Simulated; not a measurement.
# Preparing LaOF (P4/nmm) as a host crystal, part 2 of 2

Before any defect goes in: LaOF (P4/nmm) at rest, and how it screens a charge.

Plane-wave PAW DFT, r2SCAN; relaxation of the host's cell and atoms (the session's first sound run).

So far. Step 3 (Dielectric tensors of the host): The principal values of the electronic dielectric tensor are 3.33, 3.78 and 3.78. The principal values of the static dielectric tensor are 12.96, 17.99 and 17.99.

### Step 5. Self-consistent run

This step: plane-wave PAW DFT, r2SCAN; single point of the defect-free supercell, a test of its k-points.

System of this step: LaOF (P4/nmm). Symmetry: P4/nmm, No. 129, tetragonal system. The conventional cell has a = 4.077 Å, b = 4.077 Å, c = 5.825 Å, α = 90.00°, β = 90.00°, γ = 90.00°. Nearest to La lie 4 O at 2.39 Å and 4 F at 2.63 Å. O has 4 La at 2.39 Å nearest. Nearest to F lie 4 La at 2.63 Å. Farther neighbours and most contacts between anions are not listed.

pristine.sampling/input.yaml

```yaml
crystal:
  lattice:
    - [-4.0768104125, 4.0768104125, 5.8253767652]
    - [4.0768104125, -4.0768104125, 5.8253767652]
    - [4.0768104125, 4.0768104125, -5.8253767652]
  atoms:
    - { symbol: La, position: [0.3577929075, 0.1077929075, 0.75] }
    - { symbol: La, position: [0.3577929075, 0.6077929075, 0.25] }
    - { symbol: La, position: [0.8577929075, 0.1077929075, 0.25] }
    - { symbol: La, position: [0.8577929075, 0.6077929075, 0.75] }
    - { symbol: La, position: [0.3922070925, 0.1422070925, 0.25] }
    - { symbol: La, position: [0.3922070925, 0.6422070925, 0.75] }
    - { symbol: La, position: [0.8922070925, 0.1422070925, 0.75] }
    - { symbol: La, position: [0.8922070925, 0.6422070925, 0.25] }
    - { symbol: O, position: [0.25, 0.25, 0.0] }
    - { symbol: O, position: [0.25, 0.75, 0.5] }
    - { symbol: O, position: [0.75, 0.25, 0.5] }
    - { symbol: O, position: [0.75, 0.75, 0.0] }
    - { symbol: O, position: [0.0, 0.0, 0.5] }
    - { symbol: O, position: [0.0, 0.5, 0.0] }
    - { symbol: O, position: [0.5, 0.0, 0.0] }
    - { symbol: O, position: [0.5, 0.5, 0.5] }
    - { symbol: F, position: [0.25, 0.25, 0.5] }
    - { symbol: F, position: [0.25, 0.75, 0.0] }
    - { symbol: F, position: [0.75, 0.25, 0.0] }
    - { symbol: F, position: [0.75, 0.75, 0.5] }
    - { symbol: F, position: [0.0, 0.0, 0.0] }
    - { symbol: F, position: [0.0, 0.5, 0.5] }
    - { symbol: F, position: [0.5, 0.0, 0.5] }
    - { symbol: F, position: [0.5, 0.5, 0.0] }
basis:
  ecutwfc: 500
  xc_grid: 2
hamiltonian:
  xc: r2scan
kpoints:
  mp_grid: { grid: [1, 1, 1], shift: [0.25, 0.25, 0.25] }
scf:
  occupations: { method: fermi_dirac, width: 0.01 }
  max_iter: 80
```

Launch:

```console
$ dft run input.yaml --threads 4 --pin off --max-ram 13189MiB --backend cpu --events-out ev --progress --plain --runs-dir out
```

Numbers of over 12 decimals in the logs are rounded to 6 here.

The program printed:

```text
[...]
Crystal: 24 atoms, lattice volume = 387.280 Å³
Basis set: ecut = 500 eV, 9809 PW (Γ), exchange–correlation on 120×120×120 points (8 copies of the dense FFT grid, shifted against one another)
Bands: 120, of which v1, the nominal top of the filled ones, is band 96 counted from 1 (95 counted from 0)
Symmetry: 64 space group operations
[...]
k-points: 1
[...]
SCF iter   1: F=—  HF=-61199.976182 eV  |F-HF|=—  |Δ(HF+E_count)|=         —  Δρ=1.19e-2  dr2=6.67e-1  dr2_τ=7.83e-1  ethr=1.77e-3  ⟨swp⟩=8.0  Hψ=520  notcnv=0
[...]
SCF iter   9: F=-61200.507950 eV  HF=-61200.507950 eV  |F-HF|=3.61e-8  |Δ(HF+E_count)|=   3.36e-7  Δρ=3.30e-6  dr2=4.79e-8  dr2_τ=8.48e-10  ethr=2.02e-10  ⟨swp⟩=3.0  Hψ=299  notcnv=0
SCF 1 converged in 9 iterations: F = -61200.507950 eV  dr2 = 4.79e-8
[...]
SCF converged after 9 iterations
Free energy (F): -61200.507950 eV
[...]
Internal energy: -61200.507950 eV  (E = F + TS)
E sigma→0 (E₀):  -61200.507950 eV
Fermi energy:    10.328397 eV
[...]
```

Elapsed: 2.7 s, on 4 threads of Arm Neoverse V1, shared host; peak memory 0.83 GiB.

Numbers from this step:

```yaml
energy_over_dense_mesh: -0.02446 eV/atom
```

### Step 6. Defect free supercell relaxed from its symmetric sites

This cell, the one that will hold the defects, is built from the relaxed host. Its coarser k-points can move the atoms a little, so it is relaxed from the symmetric sites, as the reference for the test of stability.

This step: plane-wave PAW DFT, r2SCAN; relaxation of the defect-free supercell from its symmetric sites.

pristine.symmetric/input.yaml, as its differences from pristine.sampling/input.yaml of step 5:

```diff
@@ -40 +40,12 @@
   max_iter: 80
+output:
+  forces: true
+relax:
+  f_tol: 0.01
+  max_steps: 60
+  escape_saddle: false
+checkpoint:
+  write: "../pristine.symmetric.run"
+  compress: false
+  write_wavefunctions: false
+  write_every: 100000
```

The program printed:

```text
[...]
Crystal: 24 atoms, lattice volume = 387.280 Å³
Basis set: ecut = 500 eV, 9809 PW (Γ), exchange–correlation on 120×120×120 points (8 copies of the dense FFT grid, shifted against one another)
Bands: 120, of which v1, the nominal top of the filled ones, is band 96 counted from 1 (95 counted from 0)
Symmetry: 64 space group operations
[...]
k-points: 1
[...]
SCF iter   1: F=—  HF=-61199.976182 eV  |F-HF|=—  |Δ(HF+E_count)|=         —  Δρ=1.19e-2  dr2=6.67e-1  dr2_τ=7.83e-1  ethr=1.77e-3  ⟨swp⟩=8.0  Hψ=520  notcnv=0
[...]
SCF iter   8: F=-61200.507949 eV  HF=-61200.507951 eV  |F-HF|=1.39e-6  |Δ(HF+E_count)|=   1.59e-6  Δρ=1.98e-5  dr2=1.74e-6  dr2_τ=3.06e-8  ethr=1.30e-9  ⟨swp⟩=3.0  Hψ=395  notcnv=0
SCF 1 converged in 8 iterations: F = -61200.507949 eV  dr2 = 1.74e-6
[...]
relax step   1: F+E_penalty+E_count = -61200.50794925 eV  Δ(F+E_penalty+E_count) = +0.000e0 eV  max|allowed force component| = 5.846e-2 eV/Å  Δτ_max = 0.0000 Å  (8 SCF iters, dr2 threshold 2.50e-6 eV, accepted)
[...]
relax step   2: F+E_penalty+E_count = -61200.50473743 eV  Δ(F+E_penalty+E_count) = +3.212e-3 eV  max|allowed force component| = 1.570e-1 eV/Å  Δτ_max = 0.0082 Å  (6 SCF iters, dr2 threshold 2.14e-7 eV, rejected (line search))
SCF iter   1: F=—  HF=-61200.506650 eV  |F-HF|=—  |Δ(HF+E_count)|=         —  Δρ=6.01e-4  dr2=1.15e-3  dr2_τ=1.23e-3  ethr=5.74e-6  ⟨swp⟩=4.0  Hψ=228  notcnv=0  defer=11
[...]
SCF iter   6: F=-61200.508475 eV  HF=-61200.508475 eV  |F-HF|=4.90e-9  |Δ(HF+E_count)|=   4.84e-8  Δρ=2.20e-6  dr2=1.22e-8  dr2_τ=1.29e-9  ethr=5.21e-11  ⟨swp⟩=4.0  Hψ=395  notcnv=0
SCF 3 converged in 6 iterations: F = -61200.508475 eV  dr2 = 1.22e-8
relax step   3: F+E_penalty+E_count = -61200.50847544 eV  Δ(F+E_penalty+E_count) = -5.262e-4 eV  max|allowed force component| = 1.568e-4 eV/Å  Δτ_max = 0.0022 Å  (6 SCF iters, accepted)
[...]
SCF iter   2: F=-61200.508475 eV  HF=-61200.508475 eV  |F-HF|=1.27e-9  |Δ(HF+E_count)|=  4.29e-10  Δρ=6.24e-7  dr2=1.33e-9  dr2_τ=2.90e-10  ethr=6.36e-12  ⟨swp⟩=3.0  Hψ=308  notcnv=0
SCF 4 converged in 2 iterations: F = -61200.508475 eV  dr2 = 1.33e-9
SCF converged after 2 iterations
Free energy (F): -61200.508475 eV
[...]
Internal energy: -61200.508475 eV  (E = F + TS)
E sigma→0 (E₀):  -61200.508475 eV
Fermi energy:    10.321980 eV
[...]
--- Forces (eV/Å), atoms counted from 1 ---
  atom   1  La     0.00000000     0.00000000    -0.00013960
  atom   2  La     0.00000000    -0.00000000    -0.00013960
  atom   3  La    -0.00000000    -0.00000000    -0.00013960
  atom   4  La     0.00000000    -0.00000000    -0.00013960
  atom   5  La     0.00000000     0.00000000     0.00013960
  atom   6  La    -0.00000000    -0.00000000     0.00013960
  atom   7  La    -0.00000000     0.00000000     0.00013960
  atom   8  La     0.00000000     0.00000000     0.00013960
  atom   9  O     -0.00000000    -0.00000000     0.00000000
  atom  10  O     -0.00000000    -0.00000000    -0.00000000
  atom  11  O      0.00000000     0.00000000    -0.00000000
  atom  12  O     -0.00000000    -0.00000000    -0.00000000
  atom  13  O     -0.00000000    -0.00000000    -0.00000000
  atom  14  O     -0.00000000     0.00000000     0.00000000
  atom  15  O      0.00000000    -0.00000000    -0.00000000
  atom  16  O      0.00000000     0.00000000    -0.00000000
  atom  17  F     -0.00000000    -0.00000000    -0.00000000
  atom  18  F     -0.00000000     0.00000000    -0.00000000
  atom  19  F     -0.00000000    -0.00000000     0.00000000
  atom  20  F      0.00000000     0.00000000     0.00000000
  atom  21  F     -0.00000000     0.00000000     0.00000000
  atom  22  F      0.00000000    -0.00000000     0.00000000
  atom  23  F      0.00000000     0.00000000    -0.00000000
  atom  24  F      0.00000000     0.00000000     0.00000000
  max |Σ_I F_I| component: 2.71e-20 eV/Å
--- Relaxed structure (3 steps of the walk, 2 accepted, 0 SCFs on fresh bases) ---
  F+E_penalty+E_count = -61200.50847544 eV   max|allowed force component| = 1.568e-4 eV/Å
  atoms:
    - { symbol: La, position: [0.357602, 0.107602, 0.75] }
    - { symbol: La, position: [0.357602, 0.607602, 0.25] }
    - { symbol: La, position: [0.857602, 0.107602, 0.250000] }
    - { symbol: La, position: [0.857602, 0.607602, 0.75] }
    - { symbol: La, position: [0.392398, 0.142398, 0.25] }
    - { symbol: La, position: [0.392398, 0.642398, 0.75] }
    - { symbol: La, position: [0.892398, 0.142398, 0.750000] }
    - { symbol: La, position: [0.892398, 0.642398, 0.25] }
    - { symbol: O, position: [0.25, 0.25, 0] }
    - { symbol: O, position: [0.25, 0.75, 0.5] }
    - { symbol: O, position: [0.75, 0.25, 0.5] }
    - { symbol: O, position: [0.75, 0.75, 0] }
    - { symbol: O, position: [0.0, 0.0, 0.5] }
    - { symbol: O, position: [0.0, 0.5, 0.0] }
    - { symbol: O, position: [0.5, 0.0, 0.0] }
    - { symbol: O, position: [0.5, 0.5, 0.5] }
    - { symbol: F, position: [0.25, 0.25, 0.5] }
    - { symbol: F, position: [0.25, 0.75, 0.0] }
    - { symbol: F, position: [0.75, 0.25, 0.0] }
    - { symbol: F, position: [0.750000, 0.750000, 0.5] }
    - { symbol: F, position: [0, 0, 0] }
    - { symbol: F, position: [0, 0.5, 0.5] }
    - { symbol: F, position: [0.5, 0, 0.5] }
    - { symbol: F, position: [0.5, 0.5, 0] }
```

Run time: 7.7 s. Hardware: 4 threads; peak memory 0.83 GiB.

Hardly anything moved in the relaxation; the energy changed by under 0.2 meV an atom.

### Step 7. Defect free supercell relaxed from displaced atoms

This step: plane-wave PAW DFT, r2SCAN; relaxation of the defect-free supercell from random displacements, a test of the host's stability.

pristine.rattled/input.yaml, as its differences from pristine.symmetric/input.yaml of step 6:

```diff
@@ -44,6 +44,6 @@
   f_tol: 0.01
-  max_steps: 60
-  escape_saddle: false
+  max_steps: 120
+  random_displacement: { amplitude: 0.08, seed: 2436 }
 checkpoint:
-  write: "../pristine.symmetric.run"
+  write: "../pristine.rattled.run"
   compress: false
```

The program printed:

```text
[...]
Crystal: 24 atoms, lattice volume = 387.280 Å³
Basis set: ecut = 500 eV, 9809 PW (Γ), exchange–correlation on 120×120×120 points (8 copies of the dense FFT grid, shifted against one another)
Bands: 120, of which v1, the nominal top of the filled ones, is band 96 counted from 1 (95 counted from 0)
Symmetry: 1 space group operations
k-points: 1
[...]
SCF iter   1: F=—  HF=-61199.386629 eV  |F-HF|=—  |Δ(HF+E_count)|=         —  Δρ=1.19e-2  dr2=6.68e-1  dr2_τ=7.99e-1  ethr=1.77e-3  ⟨swp⟩=8.0  Hψ=518  notcnv=0  defer=6
[...]
SCF iter   9: F=-61199.926255 eV  HF=-61199.926256 eV  |F-HF|=1.42e-7  |Δ(HF+E_count)|=   8.76e-7  Δρ=7.08e-6  dr2=2.23e-7  dr2_τ=5.40e-9  ethr=1.30e-9  ⟨swp⟩=4.0  Hψ=395  notcnv=0
SCF 1 converged in 9 iterations: F = -61199.926255 eV  dr2 = 2.23e-7
[...]
relax step   1: F+E_penalty+E_count = -61199.92625543 eV  Δ(F+E_penalty+E_count) = +0.000e0 eV  max|allowed force component| = 9.876e-1 eV/Å  Δτ_max = 0.0000 Å  (9 SCF iters, dr2 threshold 2.50e-6 eV, accepted)
[...]
relax step   2: F+E_penalty+E_count = -61199.77733119 eV  Δ(F+E_penalty+E_count) = +1.489e-1 eV  max|allowed force component| = 1.938e0 eV/Å  Δτ_max = 0.1912 Å  (7 SCF iters, dr2 threshold 6.10e-5 eV, rejected (line search))
relax step   3: F+E_penalty+E_count = -61200.50815480 eV  Δ(F+E_penalty+E_count) = -5.819e-1 eV  max|allowed force component| = 2.256e-2 eV/Å  Δτ_max = 0.0892 Å  (9 SCF iters, accepted)
SCF iter   1: F=—  HF=-61200.507813 eV  |F-HF|=—  |Δ(HF+E_count)|=         —  Δρ=6.38e-4  dr2=6.63e-4  dr2_τ=1.23e-2  ethr=4.39e-6  ⟨swp⟩=3.0  Hψ=232  notcnv=0  defer=11
[...]
SCF iter   6: F=-61200.508457 eV  HF=-61200.508457 eV  |F-HF|=1.59e-9  |Δ(HF+E_count)|=   4.95e-8  Δρ=1.94e-6  dr2=9.57e-9  dr2_τ=1.32e-9  ethr=5.21e-11  ⟨swp⟩=4.0  Hψ=395  notcnv=0
SCF 4 converged in 6 iterations: F = -61200.508457 eV  dr2 = 9.57e-9
relax step   4: F+E_penalty+E_count = -61200.50845650 eV  Δ(F+E_penalty+E_count) = -3.017e-4 eV  max|allowed force component| = 7.345e-4 eV/Å  Δτ_max = 0.0059 Å  (6 SCF iters, accepted)
[...]
SCF iter   2: F=-61200.508457 eV  HF=-61200.508457 eV  |F-HF|=2.24e-9  |Δ(HF+E_count)|=   2.33e-9  Δρ=8.73e-7  dr2=2.52e-9  dr2_τ=2.38e-10  ethr=4.97e-12  ⟨swp⟩=3.0  Hψ=308  notcnv=0
SCF 5 converged in 2 iterations: F = -61200.508457 eV  dr2 = 2.52e-9
SCF converged after 2 iterations
Free energy (F): -61200.508457 eV
[...]
Internal energy: -61200.508457 eV  (E = F + TS)
E sigma→0 (E₀):  -61200.508457 eV
Fermi energy:    10.321968 eV
[...]
--- Forces (eV/Å), atoms counted from 1 ---
  atom   1  La     0.00002173     0.00026079    -0.00013608
  atom   2  La    -0.00010533     0.00022960     0.00006517
  atom   3  La    -0.00005915     0.00034232    -0.00006571
  atom   4  La    -0.00006281     0.00031676    -0.00002448
  atom   5  La     0.00015356     0.00001499     0.00002079
  atom   6  La     0.00002491     0.00022295     0.00013635
  atom   7  La     0.00012022     0.00014644    -0.00009839
  atom   8  La    -0.00002718     0.00012528     0.00004412
  atom   9  O      0.00013320     0.00055183    -0.00008951
  atom  10  O     -0.00002348     0.00015967    -0.00017537
  atom  11  O      0.00010547     0.00002923    -0.00018106
  atom  12  O      0.00003104     0.00039851    -0.00001714
  atom  13  O      0.00029289     0.00031859    -0.00032577
  atom  14  O     -0.00018697     0.00016019    -0.00015754
  atom  15  O     -0.00014959     0.00019516    -0.00002056
  atom  16  O      0.00021229     0.00030124     0.00004411
  atom  17  F     -0.00043472    -0.00033067    -0.00012425
  atom  18  F      0.00018558     0.00017099    -0.00012348
  atom  19  F      0.00019224     0.00020923    -0.00001874
  atom  20  F     -0.00046915    -0.00028102    -0.00011496
  atom  21  F     -0.00026225    -0.00036148     0.00007834
  atom  22  F      0.00005538     0.00022455    -0.00006804
  atom  23  F      0.00014880     0.00042113    -0.00018217
  atom  24  F     -0.00022594    -0.00060475    -0.00004463
  max |Σ_I F_I| component: 3.22e-3 eV/Å
--- Relaxed structure (4 steps of the walk, 3 accepted, 0 SCFs on fresh bases) ---
  F+E_penalty+E_count = -61200.50845650 eV   max|allowed force component| = 7.345e-4 eV/Å
  atoms:
    - { symbol: La, position: [0.356179, 0.107643, 0.748885] }
    - { symbol: La, position: [0.356176, 0.607641, 0.248887] }
    - { symbol: La, position: [0.856175, 0.107642, 0.248881] }
    - { symbol: La, position: [0.856174, 0.607643, 0.748886] }
    - { symbol: La, position: [0.390975, 0.142435, 0.248884] }
    - { symbol: La, position: [0.390970, 0.642436, 0.748885] }
    - { symbol: La, position: [0.890976, 0.142439, 0.748882] }
    - { symbol: La, position: [0.890975, 0.642441, 0.248888] }
    - { symbol: O, position: [0.248556, 0.250028, -0.001139] }
    - { symbol: O, position: [0.248587, 0.750043, 0.498903] }
    - { symbol: O, position: [0.748588, 0.250042, 0.498900] }
    - { symbol: O, position: [0.748555, 0.750028, -0.001134] }
    - { symbol: O, position: [-0.001424, 3.123568752061434e-5, 0.498862] }
    - { symbol: O, position: [-0.001416, 0.500056, -0.001096] }
    - { symbol: O, position: [0.498581, 5.235041399911933e-5, -0.001099] }
    - { symbol: O, position: [0.498569, 0.500025, 0.498865] }
    - { symbol: F, position: [0.248606, 0.250095, 0.498961] }
    - { symbol: F, position: [0.248556, 0.750012, -0.001168] }
    - { symbol: F, position: [0.748554, 0.250011, -0.001171] }
    - { symbol: F, position: [0.748604, 0.750097, 0.498962] }
    - { symbol: F, position: [-0.001395, 6.068959532324521e-5, -0.001046] }
    - { symbol: F, position: [-0.001469, 0.500024, 0.498835] }
    - { symbol: F, position: [0.498528, 2.1058782413546862e-5, 0.498822] }
    - { symbol: F, position: [0.498618, 0.500063, -0.001035] }
```

The job ended after 21 s (4 threads; peak memory 0.82 GiB).

Relaxation path:

| step | energy less that of the first step (eV) | largest force component (eV/Å) |
| --- | --- | --- |
| 1 | 0.0000 | 0.9876 |
| 2 | 0.1489 | 1.9379 |
| 3 | -0.5819 | 0.0226 |
| 4 | -0.5822 | 0.0007 |

Relaxation step 2 was tried and not accepted.

The relaxation ends 24 meV an atom lower than the displaced start, with a largest force component of 7.3e-4 eV/Å.

### Step 8. What came out

| Item | Value |
| --- | --- |
| primitive cell vectors, lengths | 4.077, 4.077, 5.825 Å |
| electronic dielectric constant | principal values (3.33, 3.78, 3.78) |
| static dielectric constant | principal values (12.96, 17.99, 17.99) |
| gap on the k-mesh of the response run (PBEsol) | 4.59 eV |
| supercell relaxed in its symmetry less the displaced and relaxed one | 0.000 eV |
| energy an atom at one point at (¼, ¼, ¼) less that on the dense mesh | -0.024 eV |

In words: Step 7: The energy fell by 0.582 eV from the randomly displaced start; the atoms end within 0.005 Å of the sites as typed, once the mean shift is taken out. The displaced cell ends within 0.01 eV of the symmetric one relaxed in its symmetry, so no lower structure shows in this supercell. The k-mesh can miss the band edges, so this gap is an upper bound at this level. All at zero temperature.

[Logs are printed without paths, hosts, clocks, repeated set-up lines and the standing remarks that a program may print on its own settings, such as how far it seeks lower states.]

[Hosts, paths, dates, database ids (printed as entryN), source tags and the programs' standing remarks are cut or masked in the printed files.]

[Runs of the host that timed out are not shown.]

[For some hosts the program warned that the k-mesh of the response run may be too coarse for force constants and the static dielectric constant; such warnings are not always shown.]
